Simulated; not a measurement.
## λ, α²F and ρ(T) of SrSnP (P4/nmm)

Aim: how strongly do electrons couple to phonons in SrSnP (P4/nmm), and what resistivity does that give?

Main program and level: unnamed code; DFT PBEsol, scalar-relativistic, plane waves, PAW; PAW set soft_1.

**What experiment says.**

“Novel Superconducting SrSnP with Strong Sn-P Antibonding Interaction: Is the Sn Atom Single or Mixed Valent?” (2018, arxiv:1808.03828) reports for SrSnP, by relaxation calorimetry, Cp/T vs T^2 fit (single crystals grown from Sn flux): Sommerfeld coefficient γ (normal-state electronic specific heat coefficient, per mol formula …) 2.77 ± 0.07 mJ/(mol K²).

**1. The structure**

The structure is tetragonal, space group P4/nmm (No. 129). The conventional cell has a = 4.381 Å, b = 4.381 Å, c = 8.982 Å, α = 90.00°, β = 90.00°, γ = 90.00°. Sr has 5 P at 3.07 to 3.10 Å nearest. Nearest to Sn lie 1 P at 2.46 Å. Nearest to P lie 1 Sn at 2.46 Å and 5 Sr at 3.07 to 3.10 Å. Farther neighbours are not listed.

Coordinates:

```cif
data_structure
_symmetry_space_group_name_H-M 'P 1'
_symmetry_Int_Tables_number 1
_cell_length_a 4.3812
_cell_length_b 4.3812
_cell_length_c 8.9822
_cell_angle_alpha 90.000
_cell_angle_beta 90.000
_cell_angle_gamma 90.000
_cell_volume 172.41
loop_
_atom_site_label
_atom_site_type_symbol
_atom_site_fract_x
_atom_site_fract_y
_atom_site_fract_z
_atom_site_occupancy
Sr1 Sr 0.00000 0.50000 0.66746 1
Sr2 Sr 0.50000 0.00000 0.33254 1
Sn3 Sn 0.50000 0.00000 0.94737 1
Sn4 Sn 0.00000 0.50000 0.05263 1
P5 P 0.00000 0.50000 0.32606 1
P6 P 0.50000 0.00000 0.67394 1
```

**2. Relaxation**

Lattice constant and positions set the bands and the force constants, so the cell is relaxed first.

Contents of input.yaml:

```yaml
crystal:
  lattice:
    - [4.38118796, 0.0, 0.0]
    - [0.0, 4.38118796, 0.0]
    - [0.0, 0.0, 8.9822438]
  atoms:
    - { symbol: Sr, position: [0.0, 0.5, 0.66746461] }
    - { symbol: Sr, position: [0.5, 0.0, 0.33253539] }
    - { symbol: Sn, position: [0.5, 0.0, 0.94736924] }
    - { symbol: Sn, position: [0.0, 0.5, 0.05263076] }
    - { symbol: P, position: [0.0, 0.5, 0.32605664] }
    - { symbol: P, position: [0.5, 0.0, 0.67394336] }
kpoints:
  mp_grid: { grid: [6, 6, 4] }
hamiltonian:
  xc: pbesol
  pseudopotentials: { kind: paw, paw: { folder: soft_1 }, xc_functional: pbe }
scf:
  occupations: { method: gaussian, width: 0.1 }
output:
  forces: true
  stress: true
  eigenvalues: true
relax:
  adjacent_minimum: "off"
  f_tol: 0.005
  max_steps: 80
  cell: { stress_tol: 0.05 }
```

Started as:

```bash
$ dft run input.yaml --threads 8 --pin off --max-ram 20480MiB --backend cpu --events-out ev --progress --plain --runs-dir out
```

Numbers of over 12 decimals in the logs are rounded to 6 here.

The log of the run:

```text
Engine: dft, aarch64-unknown-linux-gnu
Pseudopotentials: kind: paw
Pseudopotential: Sr, paw, valence charge 10, recommended cutoff 420 eV (normal), soft_1/Sr.paw
Pseudopotential: Sn, paw, valence charge 14, recommended cutoff 420 eV (normal), soft_1/Sn.paw
Pseudopotential: P, paw, valence charge 5, recommended cutoff 420 eV (normal), soft_1/P.paw
Functional definition: PBEsol
  exchange = pbesol_x
  correlation = pbesol_c
Crystal: 6 atoms, lattice volume = 172.412 Å³
Basis set: ecut = 420 eV, 3391 PW (Γ), exchange–correlation on 60×60×128 points (8 copies of the dense FFT grid, shifted against one another)
Bands: 35, of which v1, the nominal top of the filled ones, is band 29 counted from 1 (28 counted from 0)
Symmetry: 16 space group operations
Space group: P4/nmm (ITA 129), of the structure as read, at distance tolerance 5.6e-5 Å
k-points: 30 of 144
Non-local potential: Sr, projectors of the file, l = 0: 3, l = 1: 2, l = 2: 2
Non-local potential: Sn, projectors of the file, l = 0: 2, l = 1: 2, l = 2: 2, l = 3: 1
Non-local potential: P, projectors of the file, l = 0: 2, l = 1: 2, l = 2: 1
PAW form: soft (Blöchl's): semilocal exchange-correlation on the pseudo side does not see the compensation charge
PAW frozen core: Sr, regenerated for the run's functional, and the local potential with it (the file was generated under x = pbe(κ = 0.804, μ = 0.219515), c = pbe(β = 0.066725))
PAW frozen core: Sn, regenerated for the run's functional, and the local potential with it (the file was generated under x = pbe(κ = 0.804, μ = 0.219515), c = pbe(β = 0.066725))
PAW frozen core: P, regenerated for the run's functional, and the local potential with it (the file was generated under x = pbe(κ = 0.804, μ = 0.219515), c = pbe(β = 0.066725))
PAW one-centre angular grid: Sr, 110 points (default); XC on 64 Gauss nodes
PAW one-centre angular grid: Sn, 590 points (default); XC on 64 Gauss nodes
PAW one-centre angular grid: P, 110 points (default); XC on 64 Gauss nodes
Initial density: superposition of atomic densities (chi_scale 0.1, normalization cell, long waves kept (reshape's long-wave potential 0.32 eV rms))
Initial wavefunctions: pseudopotential atomic-orbital guess
Functional: x = pbesol(κ = 0.804, μ = 0.123457), c = pbesol(β = 0.046)
SCF iter   1: F=—  HF=-20374.933004 eV  |F-HF|=—  |Δ(HF+E_count)|=         —  Δρ=4.49e-2  dr2=3.65e1  ethr=3.10e-3  ⟨swp⟩=12.9  Hψ=6948  notcnv=0  defer=1
preconditioner: auto → Resta (q_TF=auto, 2.275 Å⁻¹)  ε∞=3.0  [insulator: Δε(μ)=0.107 eV  Ē_g=14.677 eV  σ=0.100 eV  W_gap=0.55  n_scr=38 (ndim 8)  ℏωp=20.8 eV  f_vac=0.000  D(μ)=1.81/eV (n_scr^D=2)  ε∞_Penn≈3.0]
SCF iter   2: F=—  HF=-20369.361178 eV  |F-HF|=—  |Δ(HF+E_count)|=    5.57e0  Δρ=1.90e-2  dr2=3.25e0  ethr=3.10e-3  ⟨swp⟩=7.1  Hψ=3174  notcnv=0  defer=30
preconditioner: auto → Kerker (q_TF=auto, 2.275 Å⁻¹)  [metal: Δε(μ)=0.010 eV  Ē_g=6.651 eV  σ=0.100 eV  W_gap=0.06  n_scr=38 (ndim 8)  ℏωp=13.3 eV  f_vac=0.000  D(μ)=1.66/eV (n_scr^D=2)]
SCF iter   3: F=—  HF=-20368.937748 eV  |F-HF|=—  |Δ(HF+E_count)|=   4.23e-1  Δρ=1.14e-2  dr2=3.96e-1  ethr=3.10e-3  ⟨swp⟩=4.0  Hψ=1766  notcnv=0  defer=39
SCF iter   4: F=—  HF=-20368.845520 eV  |F-HF|=—  |Δ(HF+E_count)|=   9.22e-2  Δρ=3.89e-3  dr2=9.96e-2  ethr=6.82e-4  ⟨swp⟩=4.2  Hψ=1976  notcnv=0  defer=40
SCF iter   5: F=—  HF=-20368.831494 eV  |F-HF|=—  |Δ(HF+E_count)|=   1.40e-2  Δρ=1.55e-3  dr2=5.70e-3  ethr=1.72e-4  ⟨swp⟩=2.1  Hψ=1372  notcnv=0  defer=37
SCF iter   6: F=—  HF=-20368.831013 eV  |F-HF|=—  |Δ(HF+E_count)|=   4.81e-4  Δρ=3.60e-4  dr2=5.19e-4  ethr=9.82e-6  ⟨swp⟩=2.6  Hψ=1858  notcnv=0  defer=37
SCF iter   7: F=—  HF=-20368.831021 eV  |F-HF|=—  |Δ(HF+E_count)|=   7.70e-6  Δρ=1.21e-4  dr2=5.14e-5  ethr=8.95e-7  ⟨swp⟩=2.2  Hψ=1476  notcnv=0  defer=37
SCF iter   8: F=—  HF=-20368.830993 eV  |F-HF|=—  |Δ(HF+E_count)|=   2.82e-5  Δρ=3.23e-5  dr2=2.46e-6  ethr=8.86e-8  ⟨swp⟩=2.8  Hψ=1758  notcnv=0  defer=37
SCF iter   9: F=—  HF=-20368.830993 eV  |F-HF|=—  |Δ(HF+E_count)|=   5.67e-7  Δρ=1.10e-5  dr2=6.34e-7  ethr=4.24e-9  ⟨swp⟩=2.1  Hψ=1823  notcnv=0  defer=37
SCF iter  10: F=-20368.830993 eV  HF=-20368.830993 eV  |F-HF|=1.96e-8  |Δ(HF+E_count)|=   2.68e-8  Δρ=3.77e-6  dr2=4.51e-8  ethr=1.72e-10  ⟨swp⟩=19.1  Hψ=8223  notcnv=0
SCF 1 converged in 10 iterations: F = -20368.830993 eV  dr2 = 4.51e-8
  greatest PAW one-centre occupation: 0.991 electrons in one spin orbital (limit 2), on the Sn atom at site 3 (counted from 0), in its partial waves of l = 2
relax step   1: F+E_penalty+E_count = -20368.83099341 eV  Δ(F+E_penalty+E_count) = +0.000e0 eV  max|allowed force component| = 1.531e-1 eV/Å  Δτ_max = 0.0000 Å  P = -1.499 GPa  Ω = 172.412 Å³  (10 SCF iters, dr2 threshold 1.00e-7 eV, accepted)
Crystal: 6 atoms, lattice volume = 162.279 Å³
Basis set: ecut = 420 eV, 3173 PW (Γ), exchange–correlation on 60×60×128 points (8 copies of the dense FFT grid, shifted against one another)
Initial density: handed on by an earlier stage of this run
Initial wavefunctions: those handed on with the density
iter 1 solved again at ethr=5.81e-4 eV; its pass at ethr=3.10e-3 eV (dr2=3.37e-1 eV) is discarded
SCF iter   1: F=—  HF=-20368.905025 eV  |F-HF|=—  |Δ(HF+E_count)|=         —  Δρ=4.26e-3  dr2=3.37e-1  ethr=5.81e-4  ⟨swp⟩=1.3  Hψ=6806  notcnv=0
preconditioner: auto → Kerker (q_TF=auto, 2.298 Å⁻¹)  [metal: Δε(μ)=0.116 eV  Ē_g=15.790 eV  σ=0.100 eV  W_gap=0.46  n_scr=38 (ndim 8)  ℏωp=21.4 eV  f_vac=0.000  D(μ)=1.33/eV (n_scr^D=2)]
SCF iter   2: F=—  HF=-20368.876335 eV  |F-HF|=—  |Δ(HF+E_count)|=   2.87e-2  Δρ=2.69e-3  dr2=1.53e-1  ethr=5.81e-4  ⟨swp⟩=1.2  Hψ=1059  notcnv=0
preconditioner: auto → Resta (q_TF=auto, 2.298 Å⁻¹)  ε∞=2.8  [insulator: Δε(μ)=0.141 eV  Ē_g=15.821 eV  σ=0.100 eV  W_gap=0.51  n_scr=38 (ndim 8)  ℏωp=21.4 eV  f_vac=0.000  D(μ)=1.22/eV (n_scr^D=2)  ε∞_Penn≈2.8]
SCF iter   3: F=—  HF=-20368.852303 eV  |F-HF|=—  |Δ(HF+E_count)|=   2.40e-2  Δρ=8.15e-4  dr2=2.29e-3  ethr=2.65e-4  ⟨swp⟩=3.1  Hψ=1501  notcnv=0
SCF iter   4: F=—  HF=-20368.852177 eV  |F-HF|=—  |Δ(HF+E_count)|=   1.26e-4  Δρ=2.40e-4  dr2=1.14e-4  ethr=3.96e-6  ⟨swp⟩=3.0  Hψ=2151  notcnv=0
SCF iter   5: F=—  HF=-20368.852152 eV  |F-HF|=—  |Δ(HF+E_count)|=   2.54e-5  Δρ=5.75e-5  dr2=6.02e-6  ethr=1.97e-7  ⟨swp⟩=2.9  Hψ=1918  notcnv=0
SCF iter   6: F=-20368.852153 eV  HF=-20368.852153 eV  |F-HF|=1.79e-8  |Δ(HF+E_count)|=   1.06e-6  Δρ=1.15e-5  dr2=2.88e-7  ethr=1.03e-9  ⟨swp⟩=13.1  Hψ=6411  notcnv=0
SCF 2 converged in 6 iterations: F = -20368.852153 eV  dr2 = 2.88e-7
[...]
preconditioner: auto → Resta (q_TF=auto, 2.290 Å⁻¹)  ε∞=3.3  [insulator: Δε(μ)=0.206 eV  Ē_g=11.086 eV  σ=0.100 eV  W_gap=0.65  n_scr=38 (ndim 8)  ℏωp=16.8 eV  f_vac=0.000  D(μ)=1.11/eV (n_scr^D=2)  ε∞_Penn≈3.3]
SCF iter   2: F=—  HF=-20368.865102 eV  |F-HF|=—  |Δ(HF+E_count)|=   2.15e-2  Δρ=1.25e-3  dr2=3.83e-3  ethr=2.37e-4  ⟨swp⟩=2.7  Hψ=1363  notcnv=0  defer=1
SCF iter   3: F=—  HF=-20368.864620 eV  |F-HF|=—  |Δ(HF+E_count)|=   4.81e-4  Δρ=5.86e-4  dr2=5.10e-4  ethr=6.60e-6  ⟨swp⟩=2.6  Hψ=1892  notcnv=0
SCF iter   4: F=—  HF=-20368.864540 eV  |F-HF|=—  |Δ(HF+E_count)|=   8.02e-5  Δρ=1.51e-4  dr2=3.72e-5  ethr=8.79e-7  ⟨swp⟩=2.0  Hψ=1553  notcnv=0
SCF iter   5: F=—  HF=-20368.864536 eV  |F-HF|=—  |Δ(HF+E_count)|=   3.65e-6  Δρ=3.86e-5  dr2=3.37e-6  ethr=6.42e-8  ⟨swp⟩=2.4  Hψ=1788  notcnv=0
SCF iter   6: F=-20368.864537 eV  HF=-20368.864537 eV  |F-HF|=1.98e-8  |Δ(HF+E_count)|=   1.90e-7  Δρ=8.45e-6  dr2=1.25e-7  ethr=1.03e-9  ⟨swp⟩=11.5  Hψ=5716  notcnv=0
SCF 3 converged in 6 iterations: F = -20368.864537 eV  dr2 = 1.25e-7
relax step   3: F+E_penalty+E_count = -20368.86453670 eV  Δ(F+E_penalty+E_count) = -1.238e-2 eV  max|allowed force component| = 7.587e-2 eV/Å  Δτ_max = 0.0498 Å  P = -0.047 GPa  Ω = 165.854 Å³  energy of the carried Pulay correction = +2.466e-4 eV  (6 SCF iters, dr2 threshold 6.00e-7 eV, accepted)
[...]
relax step   4: F+E_penalty+E_count = -20368.86823287 eV  Δ(F+E_penalty+E_count) = -3.696e-3 eV  max|allowed force component| = 2.179e-2 eV/Å  Δτ_max = 0.0243 Å  P = -0.035 GPa  Ω = 165.941 Å³  energy of the carried Pulay correction = +2.432e-4 eV  (6 SCF iters, dr2 threshold 3.60e-7 eV, accepted)
[...]
relax step   5: F+E_penalty+E_count = -20368.86833823 eV  Δ(F+E_penalty+E_count) = -1.054e-4 eV  max|allowed force component| = 1.054e-2 eV/Å  Δτ_max = 0.0022 Å  P = -0.000 GPa  Ω = 165.853 Å³  energy of the carried Pulay correction = +2.466e-4 eV  (5 SCF iters, dr2 threshold 2.97e-8 eV, accepted)
[...]
relax step   6: F+E_penalty+E_count = -20368.86836837 eV  Δ(F+E_penalty+E_count) = -3.014e-5 eV  max|allowed force component| = 1.629e-3 eV/Å  Δτ_max = 0.0024 Å  P = +0.004 GPa  Ω = 165.868 Å³  energy of the carried Pulay correction = +2.461e-4 eV  (6 SCF iters, dr2 threshold 6.95e-9 eV, accepted)
Basis set: ecut = 420 eV, 3205 PW (Γ), exchange–correlation on 60×60×120 points (8 copies of the dense FFT grid, shifted against one another)
Initial wavefunctions: pseudopotential atomic-orbital guess (no wavefunctions were taken with the density)
iter 1 solved again at ethr=2.00e-6 eV; its pass at ethr=3.10e-3 eV (dr2=1.16e-3 eV) is discarded
SCF iter   1: F=—  HF=-20368.868185 eV  |F-HF|=—  |Δ(HF+E_count)|=         —  Δρ=1.82e-5  dr2=1.23e-7  ethr=2.00e-6  ⟨swp⟩=4.0  Hψ=9160  notcnv=0
eigensolver tolerance schedule: the retry pair's looser diagonalisation over-reported the residual by 9430.11 of it (diagonalisation noise at an unbounded share of the residual, at the tolerance the schedule requests for it); recorded, not acted on — ethr = c·dr2/N_el stays at c = 1.0e-1
preconditioner: auto → Resta (q_TF=auto, 2.290 Å⁻¹)  ε∞=3.3  [insulator: Δε(μ)=0.176 eV  Ē_g=11.131 eV  σ=0.100 eV  W_gap=0.58  n_scr=38 (ndim 8)  ℏωp=16.8 eV  f_vac=0.000  D(μ)=1.16/eV (n_scr^D=2)  ε∞_Penn≈3.3]
SCF iter   2: F=—  HF=-20368.868153 eV  |F-HF|=—  |Δ(HF+E_count)|=   3.27e-5  Δρ=9.11e-6  dr2=4.20e-8  ethr=2.12e-10  ⟨swp⟩=4.3  Hψ=3090  notcnv=0
SCF iter   3: F=—  HF=-20368.868153 eV  |F-HF|=—  |Δ(HF+E_count)|=   2.74e-8  Δρ=2.56e-6  dr2=1.89e-8  ethr=7.25e-11  ⟨swp⟩=2.0  Hψ=1875  notcnv=0
SCF iter   4: F=—  HF=-20368.868153 eV  |F-HF|=—  |Δ(HF+E_count)|=  8.00e-11  Δρ=9.30e-7  dr2=9.93e-10  ethr=3.25e-11  ⟨swp⟩=2.0  Hψ=1172  notcnv=0
SCF iter   5: F=—  HF=-20368.868153 eV  |F-HF|=—  |Δ(HF+E_count)|=  8.73e-11  Δρ=3.33e-7  dr2=2.41e-10  ethr=1.71e-12  ⟨swp⟩=2.0  Hψ=1874  notcnv=0
SCF iter   6: F=-20368.868153 eV  HF=-20368.868153 eV  |F-HF|=0.00e0  |Δ(HF+E_count)|=  7.28e-12  Δρ=6.65e-8  dr2=7.14e-12  ethr=1.00e-12  ⟨swp⟩=14.1  Hψ=5021  notcnv=0
SCF 7 converged in 6 iterations: F = -20368.868153 eV  dr2 = 7.14e-12
relax step   7: F+E_penalty+E_count = -20368.86815268 eV  Δ(F+E_penalty+E_count) = +2.157e-4 eV  max|allowed force component| = 1.672e-3 eV/Å  Δτ_max = 0.0000 Å  P = +0.002 GPa  Ω = 165.868 Å³  stress off target by 1.24e-2 GPa  SCF on the basis re-selected at this cell (its energy is not comparable with the rows above)  (6 SCF iters)
basis re-selected at this cell: Δ(F+E_penalty+E_count) = +2.157e-4 eV, ΔP = -0.001 GPa vs the last step (what re-selecting the basis moved, of the pressure what is left beyond the Pulay correction that the steps carried, after the strain that the cell walked since its last selection, with what the two solves' SCF thresholds leave and, on support functions, any second-order correction that the steps lacked; it is no measure of the basis error at this ecutwfc). The dense FFT grid was sized anew with the basis: this SCF ran on 30×30×60 points, the steps before it on 30×30×64, so part of this shift can come from that change (see relax.cell in the input reference). [rest of the remark cut]
SCF converged after 6 iterations
Free energy (F): -20368.868153 eV
Harris-Foulkes:  -20368.868153 eV  (|F-HF|=0.00e0)
Internal energy: -20368.862368 eV  (E = F + TS)
E sigma→0 (E₀):  -20368.865260 eV
Entropy (-TS):   -0.005785 eV (-0.964 meV/atom)
Fermi energy:    8.151612 eV
--- Per-component energies (eV) ---
  E_band       = -387.570403
  E_kinetic    = 939.838317
  E_local      = -4214.531302  (includes V_loc(G=0)·N_el)
  E_nonlocal   = 827.692353
  E_hartree    = 1701.501493
  E_xc         = -741.920385
  E_vxc        = -594.610037  (∫ρ·V_xc dr)
  E_paw        = -14958.574752  (= ΣΔE_a)
  E_vpaw       = -748.963341  (= ΣTr[D̂ρ^β])
  E_aug_tail   = 0.000563  (compensation charges beyond the density's cutoff)
  E_ewald      = -3923.799223
  E_core_change = 0.930567  (= ΣΔE_core)
  E_smearing   = -0.005785  (= −TS)
  E_closure    = 0.000000  (closes the sum)
  Σ components = -20368.868153   (vs F -20368.868153, Δ=0.00e0)
--- Forces (eV/Å), atoms counted from 1 ---
  atom   1  Sr    -0.00000000    -0.00000000    -0.00032002
  atom   2  Sr     0.00000000     0.00000000     0.00032002
  atom   3  Sn     0.00000000     0.00000000     0.00167161
  atom   4  Sn    -0.00000000    -0.00000000    -0.00167161
  atom   5  P      0.00000000     0.00000000     0.00104998
  atom   6  P      0.00000000    -0.00000000    -0.00104998
  max |Σ_I F_I| component: 2.17e-18 eV/Å
--- Stress (GPa, compression-positive) ---
       -0.002695       0.000000      -0.000000
        0.000000      -0.002695      -0.000000
       -0.000000      -0.000000       0.012386
  P = ⅓ Tr σ = 0.0023 GPa (0.023 kbar)
--- Band table (eV; the first three rows and the last of 30) ---
  k-point 0: bands = [... 25 lower, 6.6514, 7.6875, 7.6875, 8.2095, 8.2095, 9.2186, 10.2467, 10.8699, ... 2 higher]
  k-point 1: bands = [... 25 lower, 6.7977, 7.5490, 7.5490, 8.4849, 8.4849, 9.2686, 9.7361, 10.1097, ... 2 higher]
  k-point 2: bands = [... 25 lower, 6.9493, 7.4630, 7.4630, 8.7406, 8.7406, 8.8209, 9.3327, 9.9704, ... 2 higher]
  k-point 29: bands = [... 25 lower, 6.2162, 6.4138, 6.4138, 7.6125, 7.6125, 9.0226, 9.0226, 10.4352, ... 2 higher]
--- Relaxed structure (6 steps of the walk, 6 accepted, 1 SCFs on fresh bases) ---
  F+E_penalty+E_count = -20368.86815268 eV   max|allowed force component| = 1.672e-3 eV/Å   (the final SCF, on the basis selected at the relaxed cell)
  cell:  # Å, volume = 165.8681 Å³
    - [4.319025, 0, 0]
    - [0, 4.319025, 0]
    - [0, 0, 8.891832]
  atoms:
    - { symbol: Sr, position: [0, 0.5, 0.667578] }
    - { symbol: Sr, position: [0.5, 0, 0.332422] }
    - { symbol: Sn, position: [0.5, 0, 0.948124] }
    - { symbol: Sn, position: [0, 0.5, 0.051876] }
    - { symbol: P, position: [0, 0.5, 0.328511] }
    - { symbol: P, position: [0.5, 0, 0.671489] }
```

Elapsed: 16 s, on 8 threads of Arm Neoverse V1, shared host; peak memory 0.68 GiB; 1.9 min of CPU time.

Relaxation path:

```
step  energy less that of the first step (eV)  largest force component (eV/Å)  pressure (GPa)  volume (Å³)
   1                                   0.0000                          0.1531           -1.50       172.41
   2                                  -0.0212                          0.1756            1.03       162.28
   3                                  -0.0335                          0.0759           -0.05       165.85
   4                                  -0.0372                          0.0218           -0.03       165.94
   5                                  -0.0373                          0.0105            0.00       165.85
   6                                  -0.0374                          0.0016            0.00       165.87
  7*                                  -0.0372                          0.0017            0.00       165.87
```

Relaxation steps marked * repeat the geometry before them on a plane-wave basis chosen anew for their cell, so energy and pressure can jump there.

Forces are held to the 16 operations that the run works with; a distortion that breaks them can't arise in this run.

```
conventional cell, symmetrised  before  after  change
                         a (Å)   4.381  4.319  -1.4 %
                         b (Å)   4.381  4.319  -1.4 %
                         c (Å)   8.982  8.892  -1.0 %
              volume (Å³/atom)   28.74  27.64  -3.8 %
```

The atoms that moved most (Å, as changes of fractional coordinates times the final cell):

```
atom     dx     dy      dz  length
  P5  0.000  0.000   0.022   0.022
  P6  0.000  0.000  -0.022   0.022
 Sn4  0.000  0.000  -0.007   0.007
 Sn3  0.000  0.000   0.007   0.007
```

Numbers from this step:

| Property | Result |
| --- | --- |
| pressure | 0.002332 GPa |
| volume per atom | 27.64 Å³/atom |
| metallic on mesh | yes |
| gap on the k-mesh | 0 eV |

The largest force is now 0.0017 eV/Å and the largest stress component 0.012 GPa.

**3. Relaxing tightly for phonons**

Phonons are second derivatives about the minimum, so the remaining forces must be small: the thresholds are tightened.

Contents of input.yaml:

```yaml
crystal:
  lattice:
    - [4.3190254527, 0.0, 0.0]
    - [0.0, 4.3190254527, 0.0]
    - [0.0, 0.0, 8.8918315824]
  atoms:
    - { symbol: Sr, position: [0.0, 0.5, 0.6675775218] }
    - { symbol: Sr, position: [0.5, 0.0, 0.3324224782] }
    - { symbol: Sn, position: [0.5, 0.0, 0.9481239015] }
    - { symbol: Sn, position: [0.0, 0.5, 0.0518760985] }
    - { symbol: P, position: [0.0, 0.5, 0.3285114506] }
    - { symbol: P, position: [0.5, 0.0, 0.6714885494] }
kpoints:
  mp_grid: { grid: [6, 6, 3] }
hamiltonian:
  xc: pbesol
  pseudopotentials: { kind: paw, paw: { folder: soft_1 }, xc_functional: pbe }
scf:
  occupations: { method: methfessel_paxton, width: 0.2 }
output:
  forces: true
  stress: true
  eigenvalues: true
relax:
  adjacent_minimum: "off"
  f_tol: 0.001
  max_steps: 60
  cell: { stress_tol: 0.01 }
```

The log of the run:

```text
[the first part of the log is left out]
  E_closure    = -0.000000  (closes the sum)
  Σ components = -20368.860532   (vs F -20368.860532, Δ=0.00e0)
--- Forces (eV/Å), atoms counted from 1 ---
  atom   1  Sr     0.00000000     0.00000000    -0.00002413
  atom   2  Sr     0.00000000     0.00000000     0.00002413
  atom   3  Sn     0.00000000     0.00000000    -0.00002732
  atom   4  Sn     0.00000000     0.00000000     0.00002732
  atom   5  P      0.00000000     0.00000000    -0.00030004
[...]
--- Band table (eV; the first three rows and the last of 20) ---
[...]
--- Relaxed structure (3 steps of the walk, 3 accepted, 1 SCFs on fresh bases) ---
[...]
cell:  # Å, volume = 165.8886 Å³
    - [4.318190, 0, 0.0]
    - [0, 4.318190, 0.0]
    - [0.0, 0.0, 8.896372]
  atoms:
    - { symbol: Sr, position: [0, 0.5, 0.667484] }
    - { symbol: Sr, position: [0.5, 0, 0.332516] }
    - { symbol: Sn, position: [0.5, 0, 0.948130] }
    - { symbol: Sn, position: [0, 0.5, 0.051870] }
    - { symbol: P, position: [0, 0.5, 0.328397] }
    - { symbol: P, position: [0.5, 0, 0.671603] }
[key lines of the parts left out:]
P = ⅓ Tr σ = -0.0011 GPa (-0.011 kbar)
```

Wall time 7.3 s (8 threads); peak memory 0.63 GiB.

Little changed from the start: no atom moved by 0.005 Å and no cell edge by 0.1 %.

This step gave:

| Property | Result |
| --- | --- |
| pressure | -0.001099 GPa |
| volume per atom | 27.65 Å³/atom |

The largest force is now 3.0e-4 eV/Å and the largest stress component 0.0020 GPa, small enough for phonons.

(Part 1 of 3 ends here.)

[Logs are printed without paths, hosts, clocks, repeated set-up lines and the standing remarks that a program may print on its own settings, such as how far it seeks lower states.]

[Hosts, paths, dates, database ids (printed as entryN), source tags and the programs' standing remarks are cut or masked in the printed files.]
